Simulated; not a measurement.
**B2Ru: the spin part of the Knight shift**

Aim: the contact shift that conduction electrons give to the nuclei of B2Ru, and how far it is converged.

Calculated with an electronic-structure code; DFT, PBE, plane-wave PAW, default files (PAW set soft_2), collinear spin, scalar-relativistic.

### Step 1. Starting point

Symmetry: Pmmn, No. 59, orthorhombic system. The conventional cell has a = 2.865 Å, b = 4.645 Å, c = 4.045 Å, α = 90.00°, β = 90.00°, γ = 90.00°. Nearest to Ru lie 8 B at 2.16 to 2.25 Å. B has 3 B at 1.77 to 1.90 Å and 4 Ru at 2.16 to 2.25 Å nearest. Farther neighbours are not listed.

The cell is an entry of the Crystallography Open Database; it need not be the form that is stable at ambient conditions.

### Step 2. The crystal in a Zeeman field

A field acting on the spins alone polarises the electrons at the Fermi level, and through exchange the cores. The spin density that this leaves at a nucleus gives the contact field (2μ₀/3) μB ρ_s, and its ratio to B is the isotropic contact shift K; the spin-dipolar anisotropy is not included. The field, 200 T, is far above laboratory fields so that the moment stands clear of numerical noise; it splits the spins by 23 meV, against a smearing of 100 meV. The net moment comes from states near the Fermi level, so the mesh must be dense.

The input, input.yaml:

```yaml
crystal:
  lattice:
    - [2.865, 0.0, 0.0]
    - [0.0, 4.645, 0.0]
    - [0.0, 0.0, 4.045]
  atoms:
    - { symbol: Ru, position: [0.5, 0.5, 0.1508] }
    - { symbol: Ru, position: [0.0, 0.0, 0.8492] }
    - { symbol: B, position: [0.5, 0.691, 0.639] }
    - { symbol: B, position: [0.5, 0.309, 0.639] }
    - { symbol: B, position: [0.0, 0.191, 0.361] }
    - { symbol: B, position: [0.0, 0.809, 0.361] }
kpoints:
  mp_grid: { grid: [12, 8, 9] }
scf:
  lower_state_search: "off"
  occupations: { method: fermi_dirac, width: 0.1 }
  convergence: { dr2_threshold: 1.0e-10 }
hamiltonian:
  xc: pbe
output:
  efg:
    contact_densities: true
    quadrupole_moments_barn: { Ru: 0.079, B: 0.04059 }
  forces: false
  dos: { de: 0.02 }
  write_density: true
  write_potential: true
  elf: true
  volumetric_format: npy
magnetization:
  spin_polarized: true
  magnetic_field: 200
```

Launch:

```sh
dft run input.yaml --threads 4 --pin off --max-ram 8192MiB --backend cpu --events-out ev --progress --plain --runs-dir out
```

Numbers of over 12 decimals in the logs are rounded to 6 here.

Log:

```text
[a pick of lines, long numbers rounded; other set-up, energy and force rows are left out]
Functional definition: PBE
Basis set: ecut = 420 eV, 1051 PW (Γ)
Symmetry: 8 space group operations
k-points: 175 of 864
SCF iter   1: F=—  HF=-12389.841667 eV  |F-HF|=—  |Δ(HF+E_count)|=         —  Δρ=1.02e-1 (↑1.01e-1 ↓1.02e-1)  dr2=3.68e1  dr2_m=9.77e-5  M=0.028 μB ∫|m|=0.028 μB  β_m=1.00  ethr=3.10e-3  ⟨swp⟩=5.7  Hψ=46872  notcnv=0  defer=84
preconditioner: auto → Kerker (q_TF=auto, 2.638 Å⁻¹)  [metal: Δε(μ)=0.000 eV  Ē_g=10.499 eV  σ=0.100 eV  W_gap=0.00  n_scr=14 (ndim 8)  ℏωp=26.8 eV  f_vac=0.000  D(μ)=2.38/eV (n_scr^D=20)]
SCF iter   2: F=—  HF=-12384.226486 eV  |F-HF|=—  |Δ(HF+E_count)|=    5.62e0  Δρ=4.81e-2 (↑4.81e-2 ↓4.80e-2)  dr2=8.11e0  dr2_m=6.01e-7  M=0.026 μB ∫|m|=0.026 μB  β_m=0.30  ethr=3.10e-3  ⟨swp⟩=2.9  Hψ=24816  notcnv=0  defer=657
SCF iter   3: F=—  HF=-12380.138971 eV  |F-HF|=—  |Δ(HF+E_count)|=    4.09e0  Δρ=5.80e-2 (↑5.80e-2 ↓4.86e-2)  dr2=4.61e-1  dr2_m=1.28e0  M=3.065 μB ∫|m|=3.065 μB  ethr=3.10e-3  ⟨swp⟩=3.3  Hψ=23140  notcnv=0  defer=756
SCF iter   4: F=—  HF=-12382.380226 eV  |F-HF|=—  |Δ(HF+E_count)|=         —  Δρ=4.77e-2 (↑3.48e-2 ↓4.77e-2)  dr2=3.86e-1  dr2_m=7.24e-1  M=0.540 μB ∫|m|=0.645 μB  β_m=0.30  ethr=1.05e-3  ⟨swp⟩=2.3  Hψ=16803  notcnv=0  defer=819
SCF iter   5: F=—  HF=-12382.542610 eV  |F-HF|=—  |Δ(HF+E_count)|=   1.62e-1  Δρ=3.53e-2 (↑2.77e-2 ↓3.53e-2)  dr2=1.99e-1  dr2_m=4.29e-1  M=0.419 μB ∫|m|=0.512 μB  β_m=0.30  ethr=8.78e-4  ⟨swp⟩=1.6  Hψ=11168  notcnv=0  defer=819
SCF iter   6: F=—  HF=-12382.623490 eV  |F-HF|=—  |Δ(HF+E_count)|=   8.09e-2  Δρ=2.35e-2 (↑2.35e-2 ↓2.23e-2)  dr2=2.98e-2  dr2_m=2.54e-1  M=0.329 μB ∫|m|=0.412 μB  β_m=0.30  ethr=4.53e-4  ⟨swp⟩=2.7  Hψ=19582  notcnv=0  defer=819
SCF iter   7: F=—  HF=-12382.676867 eV  |F-HF|=—  |Δ(HF+E_count)|=   5.34e-2  Δρ=1.76e-2 (↑1.75e-2 ↓1.76e-2)  dr2=2.49e-3  dr2_m=1.52e-1  M=0.256 μB ∫|m|=0.329 μB  β_m=0.30  ethr=6.78e-5  ⟨swp⟩=2.1  Hψ=14741  notcnv=0  defer=819
SCF iter   8: F=—  HF=-12382.711620 eV  |F-HF|=—  |Δ(HF+E_count)|=   3.48e-2  Δρ=1.36e-2 (↑1.36e-2 ↓1.35e-2)  dr2=1.44e-3  dr2_m=9.06e-2  M=0.203 μB ∫|m|=0.266 μB  β_m=0.30  ethr=5.65e-6  ⟨swp⟩=2.3  Hψ=16280  notcnv=0  defer=816
SCF iter   9: F=—  HF=-12382.732251 eV  |F-HF|=—  |Δ(HF+E_count)|=   2.06e-2  Δρ=1.06e-2 (↑1.06e-2 ↓1.05e-2)  dr2=9.53e-4  dr2_m=5.44e-2  M=0.163 μB ∫|m|=0.217 μB  β_m=0.63  ethr=3.27e-6  ⟨swp⟩=2.5  Hψ=16774  notcnv=0  defer=816
SCF iter  10: F=—  HF=-12382.763258 eV  |F-HF|=—  |Δ(HF+E_count)|=   3.10e-2  Δρ=8.30e-4 (↑8.30e-4 ↓7.60e-4)  dr2=4.53e-5  dr2_m=3.03e-4  M=0.028 μB ∫|m|=0.040 μB  β_m=0.82  ethr=2.17e-6  ⟨swp⟩=2.7  Hψ=20254  notcnv=0  defer=810
SCF iter  11: F=—  HF=-12382.763567 eV  |F-HF|=—  |Δ(HF+E_count)|=         —  Δρ=3.20e-4 (↑3.20e-4 ↓2.44e-4)  dr2=1.53e-5  dr2_m=3.75e-5  M=0.017 μB ∫|m|=0.017 μB  β_m=0.82  ethr=1.03e-7  ⟨swp⟩=5.9  Hψ=35172  notcnv=0  defer=513
SCF iter  12: F=—  HF=-12382.763587 eV  |F-HF|=—  |Δ(HF+E_count)|=   1.92e-5  Δρ=1.33e-4 (↑9.37e-5 ↓1.33e-4)  dr2=4.98e-6  dr2_m=5.57e-6  M=0.019 μB ∫|m|=0.019 μB  β_m=0.91  ethr=3.48e-8  ⟨swp⟩=2.3  Hψ=20636  notcnv=0  defer=513
SCF iter  13: F=—  HF=-12382.763590 eV  |F-HF|=—  |Δ(HF+E_count)|=   3.41e-6  Δρ=6.63e-5 (↑6.63e-5 ↓2.78e-5)  dr2=6.74e-6  dr2_m=3.00e-7  M=0.021 μB ∫|m|=0.021 μB  β_m=0.81  ethr=1.13e-8  ⟨swp⟩=2.1  Hψ=16548  notcnv=0  defer=513
SCF iter  14: F=—  HF=-12382.763590 eV  |F-HF|=—  |Δ(HF+E_count)|=   1.52e-7  Δρ=8.71e-6 (↑6.75e-6 ↓8.71e-6)  dr2=8.72e-8  dr2_m=1.31e-8  M=0.021 μB ∫|m|=0.021 μB  β_m=0.91  ethr=1.13e-8  ⟨swp⟩=2.5  Hψ=15303  notcnv=0  defer=513
SCF iter  15: F=—  HF=-12382.763590 eV  |F-HF|=—  |Δ(HF+E_count)|=   2.96e-7  Δρ=1.69e-6 (↑1.13e-6 ↓1.69e-6)  dr2=2.88e-9  dr2_m=5.35e-10  M=0.021 μB ∫|m|=0.021 μB  β_m=0.95  ethr=1.98e-10  ⟨swp⟩=2.0  Hψ=17830  notcnv=0  defer=513
SCF iter  16: F=—  HF=-12382.763590 eV  |F-HF|=—  |Δ(HF+E_count)|=  6.46e-10  Δρ=4.02e-7 (↑4.02e-7 ↓2.34e-7)  dr2=1.01e-10  dr2_m=3.01e-11  M=0.021 μB ∫|m|=0.021 μB  β_m=0.98  ethr=6.54e-12  ⟨swp⟩=2.1  Hψ=15153  notcnv=0  defer=513
SCF iter  17: F=-12382.763590 eV  HF=-12382.763590 eV  |F-HF|=5.46e-12  |Δ(HF+E_count)|=  2.73e-11  Δρ=7.27e-8 (↑4.61e-8 ↓7.27e-8)  dr2=3.31e-12  dr2_m=1.16e-12  M=0.021 μB ∫|m|=0.021 μB  β_m=0.99  ethr=1.00e-12  ⟨swp⟩=6.4  Hψ=28618  notcnv=0
SCF iter  18: F=-12382.763590 eV  HF=-12382.763590 eV  |F-HF|=1.82e-12  |Δ(HF+E_count)|=  3.64e-12  Δρ=1.34e-8 (↑1.34e-8 ↓1.34e-8)  dr2=5.14e-14  dr2_m=6.60e-14  M=0.021 μB ∫|m|=0.021 μB  ethr=1.00e-12  ⟨swp⟩=1.0  Hψ=23014  notcnv=0
SCF converged after 18 iterations
Magnetization: 0.0209 μB (22.0105 up, 21.9895 down)
Absolute magnetization: 0.0210 μB (∫|ρ↑−ρ↓|, with the PAW one-centre terms)
Per-site moments (μB) at R_I (Å): [(0.00622685, 0.893025), (0.00622685, 0.893025), (0.000673949, 0.731936), (0.000673949, 0.731936), (0.000673949, 0.731936), (0.000673949, 0.731936)]
Free energy (F): -12382.763590 eV
Fermi energy:    17.625283 eV
--- PAW observables at the nuclei: V_zz in 10²¹ V/m², potentials from the cell's mean, atoms counted from 1 ---
  atom   1  Ru V_zz =    +2.248934   η = 0.5690   by run symmetry: allowed   C_q = +4.2959 MHz
            electrostatic potential = -6798.233607 V   contact ρ = 719484.267536 e/Å³   contact ρ_s (e/Å³): all electrons +0.009366, valence +0.047709
  atom   2  Ru V_zz =    +2.248934   η = 0.5690   by run symmetry: allowed   C_q = +4.2959 MHz
            electrostatic potential = -6798.233607 V   contact ρ = 719484.267536 e/Å³   contact ρ_s (e/Å³): all electrons +0.009366, valence +0.047709
  atom   3  B  V_zz =    +0.647789   η = 0.8088   by run symmetry: allowed   C_q = +0.6358 MHz
            electrostatic potential = -333.864750 V   contact ρ = 486.616734 e/Å³   contact ρ_s (e/Å³): all electrons +0.000538, valence +0.001160
  atom   4  B  V_zz =    +0.647789   η = 0.8088   by run symmetry: allowed   C_q = +0.6358 MHz
            electrostatic potential = -333.864750 V   contact ρ = 486.616734 e/Å³   contact ρ_s (e/Å³): all electrons +0.000538, valence +0.001160
  atom   5  B  V_zz =    +0.647789   η = 0.8088   by run symmetry: allowed   C_q = +0.6358 MHz
            electrostatic potential = -333.864750 V   contact ρ = 486.616734 e/Å³   contact ρ_s (e/Å³): all electrons +0.000538, valence +0.001160
  atom   6  B  V_zz =    +0.647789   η = 0.8088   by run symmetry: allowed   C_q = +0.6358 MHz
            electrostatic potential = -333.864750 V   contact ρ = 486.616734 e/Å³   contact ρ_s (e/Å³): all electrons +0.000538, valence +0.001160
--- Band table (eV; the first three rows and the last of 350) ---
  k-point 0 ↑: bands = ["-55.9202", "-55.8891", "-26.1935", "-26.1549", "-25.9811", "-25.7465", "-25.6927", "-25.6277", "3.6764", "7.6783", "8.7771", "10.9832", "11.3420", "12.4577", "13.2144", "13.6531", "13.7877", "14.5212", "14.6238", "15.4215", "15.8822", "16.5404", "17.6335", "19.3930", "21.4781", "21.9387", "22.0051", "22.6499", "23.6616", "25.1784", "25.1803", "25.9519"]
  k-point 1 ↑: bands = ["-55.9201", "-55.8891", "-26.1934", "-26.1568", "-25.9803", "-25.7473", "-25.6923", "-25.6279", "3.7793", "7.7839", "8.6789", "10.7784", "11.3976", "12.7089", "13.2188", "13.4105", "13.8509", "14.3163", "14.5244", "15.5105", "15.9192", "16.4413", "17.9116", "19.1972", "21.5392", "21.7313", "21.9810", "22.3859", "23.6833", "25.0233", "25.2800", "26.2479"]
  k-point 2 ↑: bands = ["-55.9199", "-55.8892", "-26.1928", "-26.1619", "-25.9784", "-25.7495", "-25.6914", "-25.6286", "4.0693", "8.0380", "8.4642", "10.3030", "11.4738", "13.0824", "13.2236", "13.3727", "13.9326", "14.0349", "14.1692", "15.5511", "15.9084", "16.1672", "18.4970", "18.6431", "20.7991", "21.9256", "22.2280", "22.2828", "23.6488", "24.6855", "25.4740", "26.6431"]
  k-point 174 ↓: bands = ["-55.8491", "-55.8491", "-26.1204", "-26.1204", "-25.9737", "-25.9737", "-25.7648", "-25.7648", "8.4266", "8.4266", "8.6916", "8.6916", "11.0645", "11.0645", "13.5713", "13.5713", "13.8966", "13.8966", "14.8290", "14.8290", "15.2064", "15.2064", "18.6146", "18.6146", "18.8546", "18.8546", "23.4339", "23.4339", "24.4828", "24.4828", "27.0689", "27.0689"]
```

The job ended after 19 s (4 threads of Arm Neoverse V1, shared host; peak memory 0.69 GiB; 67 s of CPU time).

The moment is 0.0209 μB a cell, a spin susceptibility of 9.73 × 10⁻⁶ emu per mole of atoms. With 7.769 T for 1 e/Å³:

```
site  nucleus  contact shift (ppm)  from valence states  rest (mostly cores)
  Ru     99Ru                  364                 1850                -1490
   B      11B                   21                   45                  -24
```

The split depends on the files: semicore shells that they treat as valence count in the first part.

### Step 3. Is the response linear?

The shift is a ratio that holds only while the moment grows in step with the field, so the field is doubled.

input.yaml, as its differences from that of step 2:

```diff
@@ -25,9 +25,4 @@
   forces: false
-  dos: { de: 0.02 }
-  write_density: true
-  write_potential: true
-  elf: true
-  volumetric_format: npy
 magnetization:
   spin_polarized: true
-  magnetic_field: 200
+  magnetic_field: 400
```

Log:

```text
[a pick of lines, long numbers rounded; other set-up, energy and force rows are left out]
[...]
Basis set: ecut = 420 eV, 1051 PW (Γ)
[... 1 set-up line as in the run before ...]
k-points: 175 of 864
[...]
SCF converged after 18 iterations
Magnetization: 0.0418 μB (22.0209 up, 21.9791 down)
Absolute magnetization: 0.0419 μB (∫|ρ↑−ρ↓|, with the PAW one-centre terms)
Per-site moments (μB) at R_I (Å): [(0.012444, 0.893025), (0.012444, 0.893025), (0.00134679, 0.731936), (0.00134679, 0.731936), (0.00134679, 0.731936), (0.00134679, 0.731936)]
Free energy (F): -12382.763953 eV
Fermi energy:    17.624953 eV
[...]
atom   1  Ru V_zz =    +2.252438   η = 0.5639   by run symmetry: allowed   C_q = +4.3026 MHz
[...]
atom   2  Ru V_zz =    +2.252438   η = 0.5639   by run symmetry: allowed   C_q = +4.3026 MHz
[...]
atom   3  B  V_zz =    +0.647767   η = 0.8086   by run symmetry: allowed   C_q = +0.6358 MHz
[...]
atom   4  B  V_zz =    +0.647767   η = 0.8086   by run symmetry: allowed   C_q = +0.6358 MHz
[...]
atom   5  B  V_zz =    +0.647767   η = 0.8086   by run symmetry: allowed   C_q = +0.6358 MHz
[...]
atom   6  B  V_zz =    +0.647767   η = 0.8086   by run symmetry: allowed   C_q = +0.6358 MHz
[...]
```

Wall time 18 s (4 threads); peak memory 0.71 GiB.

The moment goes from 0.0209 to 0.0418 μB, a factor of 2.00, and the shift of Ru from 364 to 363 ppm. The response is linear on all sites, to 3 % of the larger of shift and valence part or 3 ppm; the largest move is -1 ppm, on Ru.

### Step 4. How settled the numbers are

Each row names what differs in the settings from the first run, the PAW files staying the same unless named (PBE, default files (PAW set soft_2), mesh 12×8×9, fermi dirac smearing of 0.1 eV, cutoff 420 eV, 200 T). Shifts in ppm; times on 4 threads of Arm Neoverse V1, shared host.

```
                      run     time  χ_s (10⁻⁶ emu/mol)   Ru   B
                first run     19 s                9.73  364  21
       fermi dirac 0.2 eV     16 s                10.3  178  26
               mesh 4×3×3    2.1 s                13.9  786  66
JTH files, cutoff 1800 eV  1.8 min                9.77  335  22
```

### Step 5. Results

| Item | Value |
| --- | --- |
| 99Ru contact shift | 364 ppm |
| 11B contact shift | 21 ppm |
| spin susceptibility | 9.73 × 10⁻⁶ emu per mole of atoms |

**Reading.** The spin part of the Knight shift is 364 ppm on Ru and 21 ppm on B in the first run. For its size, with shifts under 60 ppm counted as 60, Ru moves most with the settings. Widening the smearing to 0.2 eV changes the shift of Ru by -51 %. No row of the table has a finer mesh on this cell, so the value may still hold a sampling error; the coarser mesh 4×3×3 differs by +116 % on Ru. Other files change the shift of Ru by -8 % (JTH files, with their own cutoff). Over the rows of this table on the first cell the shift spans 178 to 786 ppm on Ru and 21 to 66 ppm on B. On Ru the cores give a negative part that offsets part of the valence part, as is usual where d states carry the induced moment. 1 further run of this session (failed, refused or on trial settings) is not shown. The orbital shift is left out; on d- and f-block metals such as Ru it can be large.

[Logs are printed without paths, hosts, clocks, repeated set-up lines and the standing remarks that a program may print on its own settings, such as how far it seeks lower states.]

[Hosts, paths, dates, database ids (printed as entryN), source tags and the programs' standing remarks are cut or masked in the printed files.]
